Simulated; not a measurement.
# The substitutional impurity Y_B in BP (F-43m) at charge 0

Wanted: the geometry of Y_B at charge 0 in BP (F-43m), and the states that it brings. We take a cell of 54 host atoms with 1 B taken out and 1 Y put in.

Calculated with an electronic-structure code; plane-wave PAW DFT, r2SCAN; relaxation and single points of a defect supercell.

**1. Starting point**

The cell holds 54 atoms: 26 B, 27 P and 1 Y. Cell: a = 9.623 Å, b = 9.623 Å, c = 9.623 Å, α = 60.0°, β = 60.0°, γ = 60.0°. It derives from BP (space group F-43m). Nearest the centre at fractional (0.667, 0.333, 0.667): Y47 at 0.00 Å, P22 at 1.96 Å, P24 at 1.96 Å, P40 at 1.96 Å, P28 at 1.96 Å, B41 at 3.21 Å, B53 at 3.21 Å, B35 at 3.21 Å.

Coordinates:

```xyz
54
Lattice="0.0000 6.8046 6.8046 6.8046 0.0000 6.8046 6.8046 6.8046 0.0000" Properties=species:S:1:pos:R:3 pbc="T T T"
B     0.0000    0.0000    0.0000
P     3.4023    3.4023    3.4023
B     2.2682    2.2682    0.0000
P     5.6705    5.6705    3.4023
B     4.5364    4.5364    0.0000
P     7.9386    7.9386    3.4023
B     2.2682    0.0000    2.2682
P     5.6705    3.4023    5.6705
B     4.5364    2.2682    2.2682
P     7.9386    5.6705    5.6705
B     6.8046    4.5364    2.2682
P    10.2068    7.9386    5.6705
B     4.5364    0.0000    4.5364
P     7.9386    3.4023    7.9386
B     6.8046    2.2682    4.5364
P    10.2068    5.6705    7.9386
B     9.0727    4.5364    4.5364
P    12.4750    7.9386    7.9386
B     0.0000    2.2682    2.2682
P     3.4023    5.6705    5.6705
B     2.2682    4.5364    2.2682
P     5.6705    7.9386    5.6705
B     4.5364    6.8046    2.2682
P     7.9386   10.2068    5.6705
B     2.2682    2.2682    4.5364
P     5.6705    5.6705    7.9386
B     4.5364    4.5364    4.5364
P     7.9386    7.9386    7.9386
B     6.8046    6.8046    4.5364
P    10.2068   10.2068    7.9386
B     4.5364    2.2682    6.8046
P     7.9386    5.6705   10.2068
B     6.8046    4.5364    6.8046
P    10.2068    7.9386   10.2068
B     9.0727    6.8046    6.8046
P    12.4750   10.2068   10.2068
B     0.0000    4.5364    4.5364
P     3.4023    7.9386    7.9386
B     2.2682    6.8046    4.5364
P     5.6705   10.2068    7.9386
B     4.5364    9.0727    4.5364
P     7.9386   12.4750    7.9386
B     2.2682    4.5364    6.8046
P     5.6705    7.9386   10.2068
B     4.5364    6.8046    6.8046
P     7.9386   10.2068   10.2068
Y     6.8046    9.0727    6.8046
P    10.2068   12.4750   10.2068
B     4.5364    4.5364    9.0727
P     7.9386    7.9386   12.4750
B     6.8046    6.8046    9.0727
P    10.2068   10.2068   12.4750
B     9.0727    9.0727    9.0727
P    12.4750   12.4750   12.4750
```

Screening for the image-charge correction: ε∞ = 9.31, ε0 = 9.42, computed on the host (DFPT, PBEsol, on the r2SCAN cell), and a cell off the functional's own equilibrium shifts the ionic part.

The cell's shortest repeat is 9.6 Å.

**2. Relaxation, r2SCAN**

Random displacements of about 0.05 Å break the site symmetry at the start, so that the relaxation can reach a distorted minimum if there is one. Forces are taken on a 2×2×2 shifted mesh.

q0.relax/input.yaml reads:

```yaml
crystal:
  lattice:
    - [0.0, 2.26818541, 2.26818541]
    - [2.26818541, 0.0, 2.26818541]
    - [2.26818541, 2.26818541, 0.0]
  atoms:
    - { symbol: B, position: [0.0, 0.0, 0.0] }
    - { symbol: P, position: [0.75, 0.75, 0.75] }
  supercell: [3, 3, 3]
  defects: [{ substitution: { at: 46, symbol: "Y" } }]
basis:
  ecutwfc: 500
  xc_grid: 2
hamiltonian:
  xc: r2scan
  pseudopotentials: { kind: paw, paw: { folder: soft_1 } }
kpoints:
  mp_grid: { grid: [2, 2, 2], shift: [0.5, 0.5, 0.5] }
scf:
  occupations: { method: fixed }
  max_iter: 100
output:
  forces: true
  charged_corrections: { epsilon: 9.31, static_epsilon: 9.42 }
relax:
  f_tol: 0.02
  max_steps: 80
  random_displacement: { amplitude: 0.05, seed: 6851 }
checkpoint:
  write: "../q0.relax.run"
  compress: false
  write_wavefunctions: true
  write_every: 100000
```

On the command line:

```bash
dft run input.yaml --threads 4 --pin off --max-ram 7536MiB --backend cpu --events-out ev --progress --plain --runs-dir out
```

Numbers of over 12 decimals in the logs are rounded to 6 here.

The log of the run:

```text
[... repeated set-up lines and file paths are left out, and long positions are rounded to six places ...]
Engine: dft, aarch64-unknown-linux-gnu
Pseudopotentials: kind: paw
Pseudopotential: B, paw, valence charge 3, recommended cutoff 500 eV (meta_gga), soft_1/B.paw
Pseudopotential: P, paw, valence charge 5, recommended cutoff 500 eV (meta_gga), soft_1/P.paw
Pseudopotential: Y, paw, valence charge 11, recommended cutoff 500 eV (meta_gga), soft_1/Y.paw
Functional definition: r2SCAN
  parameter k0 = 0.174
  parameter k1 = 0.065
  parameter a1 = 4.9479
  exchange = r2scan_x(k0 = k0, k1 = k1, a1 = a1)
  correlation = r2scan_c
Crystal: 54 atoms, lattice volume = 630.129 Å³
Basis set: ecut = 500 eV, 16049 PW (Γ), exchange–correlation on 144×144×144 points (8 copies of the dense FFT grid, shifted against one another)
Bands: 166, of which v1, the nominal top of the filled ones, is band 112 counted from 1 (111 counted from 0)
Symmetry: 1 space group operations
k-points: 4 of 8 (time reversal used)
Non-local potential: B, projectors of the file, l = 0: 2, l = 1: 2, l = 2: 1
Non-local potential: P, projectors of the file, l = 0: 2, l = 1: 2, l = 2: 1
Non-local potential: Y, projectors of the file, l = 0: 3, l = 1: 2, l = 2: 2, l = 3: 1
PAW form: soft (Blöchl's): semilocal exchange-correlation on the pseudo side does not see the compensation charge
PAW frozen core: B, regenerated for the run's functional (the file was generated under x = pbe(κ = 0.804, μ = 0.219515), c = pbe(β = 0.066725))
PAW frozen core: P, regenerated for the run's functional (the file was generated under x = pbe(κ = 0.804, μ = 0.219515), c = pbe(β = 0.066725))
PAW frozen core: Y, regenerated for the run's functional (the file was generated under x = pbe(κ = 0.804, μ = 0.219515), c = pbe(β = 0.066725))
PAW one-centre angular grid: B, 302 points (default); XC on 223 of its mesh's 2233 points in the sphere
PAW one-centre angular grid: P, 302 points (default); XC on 160 Gauss nodes
PAW one-centre angular grid: Y, 590 points (default); XC on 160 Gauss nodes
Initial density: superposition of atomic densities (chi_scale 0.1, normalization cell, long waves kept (reshape's long-wave potential 0.10 eV rms))
Initial wavefunctions: pseudopotential atomic-orbital guess
Functional: x = r2scan, c = r2scan; τ floored in thin density (d = 2e-4 eV/Å³)
SCF iter   1: F=—  HF=-28455.163723 eV  |F-HF|=—  |Δ(HF+E_count)|=         —  Δρ=9.73e-2  dr2=1.61e2  dr2_τ=8.74e0  ethr=3.10e-3  ⟨swp⟩=5.0  Hψ=2603  notcnv=0  defer=208
preconditioner: auto → Resta (q_TF=auto, 2.296 Å⁻¹)  ε∞=4.6  [insulator: Δε(μ)=0.111 eV  Ē_g=11.392 eV  n_scr=136 (ndim 8)  ℏωp=21.7 eV  f_vac=0.000  ε∞_Penn≈4.6]
SCF iter   2: F=—  HF=-28434.269609 eV  |F-HF|=—  |Δ(HF+E_count)|=    2.09e1  Δρ=4.76e-2  dr2=1.74e1  dr2_τ=3.61e0  ethr=3.10e-3  ⟨swp⟩=5.0  Hψ=1294  notcnv=0  defer=205
SCF iter   3: F=—  HF=-28432.859109 eV  |F-HF|=—  |Δ(HF+E_count)|=    1.41e0  Δρ=2.49e-2  dr2=3.69e0  dr2_τ=1.29e-1  ethr=3.10e-3  ⟨swp⟩=3.5  Hψ=1104  notcnv=0  defer=208
SCF iter   4: F=—  HF=-28432.663169 eV  |F-HF|=—  |Δ(HF+E_count)|=   1.96e-1  Δρ=3.84e-3  dr2=1.78e-1  dr2_τ=1.11e-2  ethr=1.65e-3  ⟨swp⟩=3.0  Hψ=1148  notcnv=0  defer=208
SCF iter   5: F=—  HF=-28432.664379 eV  |F-HF|=—  |Δ(HF+E_count)|=   1.21e-3  Δρ=1.22e-3  dr2=1.47e-2  dr2_τ=6.96e-4  ethr=7.94e-5  ⟨swp⟩=3.2  Hψ=874  notcnv=0  defer=208
SCF iter   6: F=—  HF=-28432.665452 eV  |F-HF|=—  |Δ(HF+E_count)|=   1.07e-3  Δρ=2.68e-4  dr2=3.47e-4  dr2_τ=3.17e-5  ethr=6.56e-6  ⟨swp⟩=3.0  Hψ=951  notcnv=0  defer=208
SCF iter   7: F=—  HF=-28432.665362 eV  |F-HF|=—  |Δ(HF+E_count)|=   8.95e-5  Δρ=5.11e-5  dr2=3.06e-5  dr2_τ=3.78e-6  ethr=1.55e-7  ⟨swp⟩=2.0  Hψ=1108  notcnv=0  defer=208
SCF iter   8: F=-28432.665360 eV  HF=-28432.665360 eV  |F-HF|=3.54e-7  |Δ(HF+E_count)|=   2.48e-6  Δρ=1.12e-5  dr2=1.12e-6  dr2_τ=7.13e-8  ethr=4.46e-9  ⟨swp⟩=5.5  Hψ=2115  notcnv=0
SCF 1 converged in 8 iterations: F = -28432.665360 eV  dr2 = 1.12e-6
  greatest PAW one-centre occupation: 0.997 electrons in one spin orbital (limit 2), on the Y atom at site 46 (counted from 0), in its partial waves of l = 0
relax step   1: F+E_penalty+E_count = -28432.66535954 eV  Δ(F+E_penalty+E_count) = +0.000e0 eV  max|allowed force component| = 1.072e1 eV/Å  Δτ_max = 0.0000 Å  (8 SCF iters, dr2 threshold 1.00e-5 eV, accepted)
[... the SCF cycles and remarks between the steps are left out from here to the last step ...]
relax step   2: F+E_penalty+E_count = -28442.27645351 eV  Δ(F+E_penalty+E_count) = -9.611e0 eV  max|allowed force component| = 5.383e0 eV/Å  Δτ_max = 0.1982 Å  (5 SCF iters, dr2 threshold 1.00e-4 eV, accepted)
relax step   3: F+E_penalty+E_count = -28446.81524218 eV  Δ(F+E_penalty+E_count) = -4.539e0 eV  max|allowed force component| = 1.503e0 eV/Å  Δτ_max = 0.1954 Å  (5 SCF iters, dr2 threshold 1.00e-4 eV, accepted)
relax step   4: F+E_penalty+E_count = -28447.47751901 eV  Δ(F+E_penalty+E_count) = -6.623e-1 eV  max|allowed force component| = 4.814e-1 eV/Å  Δτ_max = 0.2000 Å  (6 SCF iters, dr2 threshold 1.00e-4 eV, accepted)
relax step   5: F+E_penalty+E_count = -28447.65207290 eV  Δ(F+E_penalty+E_count) = -1.746e-1 eV  max|allowed force component| = 4.693e-1 eV/Å  Δτ_max = 0.1921 Å  (5 SCF iters, dr2 threshold 1.81e-5 eV, accepted)
relax step   6: F+E_penalty+E_count = -28447.79446788 eV  Δ(F+E_penalty+E_count) = -1.424e-1 eV  max|allowed force component| = 3.857e-1 eV/Å  Δτ_max = 0.1905 Å  (5 SCF iters, dr2 threshold 2.26e-5 eV, accepted)
relax step   7: F+E_penalty+E_count = -28447.90280294 eV  Δ(F+E_penalty+E_count) = -1.083e-1 eV  max|allowed force component| = 3.889e-1 eV/Å  Δτ_max = 0.1264 Å  (5 SCF iters, dr2 threshold 1.00e-4 eV, accepted)
relax step   8: F+E_penalty+E_count = -28448.00345369 eV  Δ(F+E_penalty+E_count) = -1.007e-1 eV  max|allowed force component| = 3.707e-1 eV/Å  Δτ_max = 0.1953 Å  (6 SCF iters, dr2 threshold 1.00e-4 eV, accepted)
relax step   9: F+E_penalty+E_count = -28448.04968800 eV  Δ(F+E_penalty+E_count) = -4.623e-2 eV  max|allowed force component| = 3.483e-1 eV/Å  Δτ_max = 0.2000 Å  (5 SCF iters, dr2 threshold 1.00e-4 eV, accepted)
relax step  10: F+E_penalty+E_count = -28448.05979638 eV  Δ(F+E_penalty+E_count) = -1.011e-2 eV  max|allowed force component| = 1.334e-1 eV/Å  Δτ_max = 0.1044 Å  (5 SCF iters, dr2 threshold 1.00e-4 eV, accepted)
relax step  11: F+E_penalty+E_count = -28448.06895010 eV  Δ(F+E_penalty+E_count) = -9.154e-3 eV  max|allowed force component| = 2.428e-2 eV/Å  Δτ_max = 0.0436 Å  (5 SCF iters, dr2 threshold 2.61e-6 eV, accepted)
SCF iter   1: F=—  HF=-28448.069199 eV  |F-HF|=—  |Δ(HF+E_count)|=         —  Δρ=1.17e-4  dr2=8.19e-5  dr2_τ=2.49e-4  ethr=2.45e-7  ⟨swp⟩=5.0  Hψ=1348  notcnv=0  defer=208
SCF iter   2: F=—  HF=-28448.069059 eV  |F-HF|=—  |Δ(HF+E_count)|=   1.40e-4  Δρ=6.47e-5  dr2=1.94e-5  dr2_τ=3.21e-7  ethr=3.66e-8  ⟨swp⟩=2.0  Hψ=1144  notcnv=0  defer=208
SCF iter   3: F=—  HF=-28448.069058 eV  |F-HF|=—  |Δ(HF+E_count)|=   7.84e-7  Δρ=9.43e-6  dr2=4.19e-7  dr2_τ=4.17e-8  ethr=8.67e-9  ⟨swp⟩=2.0  Hψ=918  notcnv=0  defer=208
SCF iter   4: F=-28448.069059 eV  HF=-28448.069059 eV  |F-HF|=1.88e-9  |Δ(HF+E_count)|=   1.78e-7  Δρ=2.24e-6  dr2=3.56e-8  dr2_τ=3.58e-9  ethr=4.46e-11  ⟨swp⟩=6.0  Hψ=2236  notcnv=0
SCF 12 converged in 4 iterations: F = -28448.069059 eV  dr2 = 3.56e-8
relax step  12: F+E_penalty+E_count = -28448.06905855 eV  Δ(F+E_penalty+E_count) = -1.084e-4 eV  max|allowed force component| = 3.926e-3 eV/Å  Δτ_max = 0.0021 Å  (4 SCF iters, accepted)
NSCF: frozen V_eff on 4 k-points
the band table was solved once a step of the walk had ended and its energy, with any forces and stress, was formed, with the checks that follow a solve (3935 applications of the Hamiltonian). They found nothing against the state; [...]
iter 1 solved again at ethr=1.59e-11 eV; its pass at ethr=3.10e-3 eV (dr2=3.56e-8 eV) is discarded
SCF iter   1: F=—  HF=-28448.069059 eV  |F-HF|=—  |Δ(HF+E_count)|=         —  Δρ=2.24e-6  dr2=3.56e-8  dr2_τ=3.58e-9  ethr=1.59e-11  ⟨swp⟩=1.0  Hψ=1844  notcnv=0
SCF iter   2: F=-28448.069059 eV  HF=-28448.069059 eV  |F-HF|=4.69e-9  |Δ(HF+E_count)|=   5.45e-9  Δρ=1.36e-6  dr2=9.06e-9  dr2_τ=3.66e-10  ethr=1.59e-11  ⟨swp⟩=4.0  Hψ=1597  notcnv=0
SCF 13 converged in 2 iterations: F = -28448.069059 eV  dr2 = 9.06e-9
NSCF: frozen V_eff on 4 k-points
the band table was solved once a step of the walk had ended and its energy, with any forces and stress, was formed, with the checks that follow a solve (2495 applications of the Hamiltonian). They found nothing against the state; [...]
SCF converged after 2 iterations
Free energy (F): -28448.069059 eV
Harris-Foulkes:  -28448.069059 eV  (|F-HF|=4.69e-9)
Internal energy: -28448.069059 eV  (E = F + TS)
E sigma→0 (E₀):  -28448.069059 eV
Fermi energy:    10.184955 eV
--- Per-component energies (eV) ---
  E_band       = 478.315965
  E_kinetic    = 3565.255170
  E_local      = -2219.043669  (includes V_loc(G=0)·N_el)
  E_nonlocal   = 1072.967125
  E_hartree    = 687.185336
  E_xc         = -2896.339084
  E_vxc        = -3151.413671  (∫ρ·V_xc dr)
  E_paw        = -20185.868527  (= ΣΔE_a)
  E_vpaw       = -308.932512  (= ΣTr[D̂ρ^β])
  E_aug_tail   = 0.000012  (compensation charges beyond the density's cutoff)
  E_vtau       = 145.112529  (kinetic-family band-sum trace: ∫τ·v_τ [+ j·A + Jᵃ·Aᵃ] dr)
  E_ewald      = -8469.139231
  E_core_change = -3.086191  (= ΣΔE_core)
  E_smearing   = -0.000000  (= −TS)
  E_closure    = -0.000000  (closes the sum)
  Σ components = -28448.069059   (vs F -28448.069059, Δ=0.00e0)
--- Forces (eV/Å), atoms counted from 1 ---
  atom   1  B     -0.00047399    -0.00057936    -0.00044976
  atom   2  P     -0.00067852     0.00057345    -0.00070220
  [... 19 atoms left out ...]
  atom  22  P      0.00168902    -0.00082632    -0.00395021
  [... 1 atom left out ...]
  atom  24  P     -0.00011137    -0.00021400     0.00051680
  atom  25  B     -0.00328276     0.00061385     0.00179261
  [... 2 atoms left out ...]
  atom  28  P      0.00027877    -0.00095964    -0.00015521
  atom  29  B     -0.00066717    -0.00007421    -0.00060934
  [... 5 atoms left out ...]
  atom  35  B     -0.00047483     0.00032028     0.00051566
  [... 4 atoms left out ...]
  atom  40  P      0.00035851     0.00001656     0.00021461
  atom  41  B      0.00050266    -0.00305789     0.00053279
  [... 3 atoms left out ...]
  atom  45  B     -0.00186542    -0.00119780    -0.00054838
  [... 1 atom left out ...]
  atom  47  Y     -0.00211219     0.00058350    -0.00280485
  [... 7 atoms left out ...]
  max |Σ_I F_I| component: 4.67e-3 eV/Å
--- Band table (eV) ---
  k-point 0: bands = ["-32.9935", "-12.8791", "-12.7638", "-12.5978", [... 158 left out ...] "16.1622", "16.2823", "16.3782", "16.5192"]
  k-point 1: bands = ["-32.9935", "-12.8791", "-12.7639", "-12.5978", [... 158 left out ...] "15.9451", "15.9994", "16.0911", "16.1111"]
  [... further k-points left out ...]
--- Relaxed structure (12 steps of the walk, 12 accepted, 0 SCFs on fresh bases) ---
  F+E_penalty+E_count = -28448.06905855 eV   max|allowed force component| = 3.926e-3 eV/Å
  atoms:
    - { symbol: B, position: [7.81527113692909e-5, 0.004393, -0.000337] }
    - { symbol: P, position: [0.249069, 0.255169, 0.248649] }
    [... 19 atoms left out ...]
    - { symbol: P, position: [0.540691, 0.212193, 0.540212] }
    [... 1 atom left out ...]
    - { symbol: P, position: [0.566539, 0.247613, 0.963943] }
    - { symbol: B, position: [0.327309, 0.338482, 0.006101] }
    [... 2 atoms left out ...]
    - { symbol: P, position: [0.583291, 0.579873, 0.582878] }
    - { symbol: B, position: [0.327178, 0.338130, 0.670912] }
    [... 5 atoms left out ...]
    - { symbol: B, position: [0.335367, 0.668402, 0.665821] }
    [... 4 atoms left out ...]
    - { symbol: P, position: [0.964306, 0.247630, 0.566120] }
    - { symbol: B, position: [0.666345, -0.014356, 0.665915] }
    [... 3 atoms left out ...]
    - { symbol: B, position: [0.671361, 0.338148, 0.326745] }
    [... 1 atom left out ...]
    - { symbol: Y, position: [0.677720, 0.239636, 0.677362] }
    [... 7 atoms left out ...]
```

Run time: 5.2 min. Hardware: 4 threads of Arm Neoverse V1, shared host; peak memory 3.1 GiB; 20 min of CPU time.

The steps of the relaxation:

```tsv
step	energy less that of the first step (eV)	largest force component (eV/Å)
1	0.0000	10.7161
2	-9.6111	5.3828
3	-14.1499	1.5027
4	-14.8122	0.4814
5	-14.9867	0.4693
6	-15.1291	0.3857
7	-15.2374	0.3889
8	-15.3381	0.3707
9	-15.3843	0.3483
10	-15.3944	0.1334
11	-15.4036	0.0243
12	-15.4037	0.0039
```

The atoms that moved most (Å, from the sites as typed, ahead of the random displacement, the mean shift of all atoms taken out):

```tsv
atom	dx	dy	dz	length
P22	-0.547	-0.586	-0.547	0.970
Y47	-0.561	0.145	-0.562	0.807
P24	0.309	0.205	-0.130	0.393
P40	-0.130	0.205	0.309	0.392
B41	-0.099	-0.010	-0.099	0.141
B43	0.079	0.053	0.068	0.117
B11	0.068	0.052	0.079	0.116
P34	-0.068	-0.008	-0.068	0.097
```

The largest force component ends at 0.0039 eV/Å, within the tolerance of 0.02 eV/Å. The energy fell by 15.40 eV, counted from the randomly displaced start.

Neighbours of Y47 at the end:

```tsv
atom	distance (Å)
P24	2.436
P40	2.436
P22	2.447
B41	2.559
P28	2.692
B37	2.806
B5	2.807
B29	3.039
B45	3.039
P36	3.052
P52	3.053
```

Among the atoms that came to bonding distance: P22–P4 2.47 Å (from 3.21); P22–P20 2.47 Å (from 3.21).

(Part 1 of 2 ends here.)

[Logs are printed without paths, hosts, clocks, repeated set-up lines and the standing remarks that a program may print on its own settings, such as how far it seeks lower states.]

[Hosts, paths, dates, database ids (printed as entryN), source tags and the programs' standing remarks are cut or masked in the printed files.]

[A defect's name tells the site on which it was built; relaxed atoms can leave that site.]

[For some hosts the program warned that the k-mesh of the response run may be too coarse for force constants and the static dielectric constant; such warnings are not shown here.]
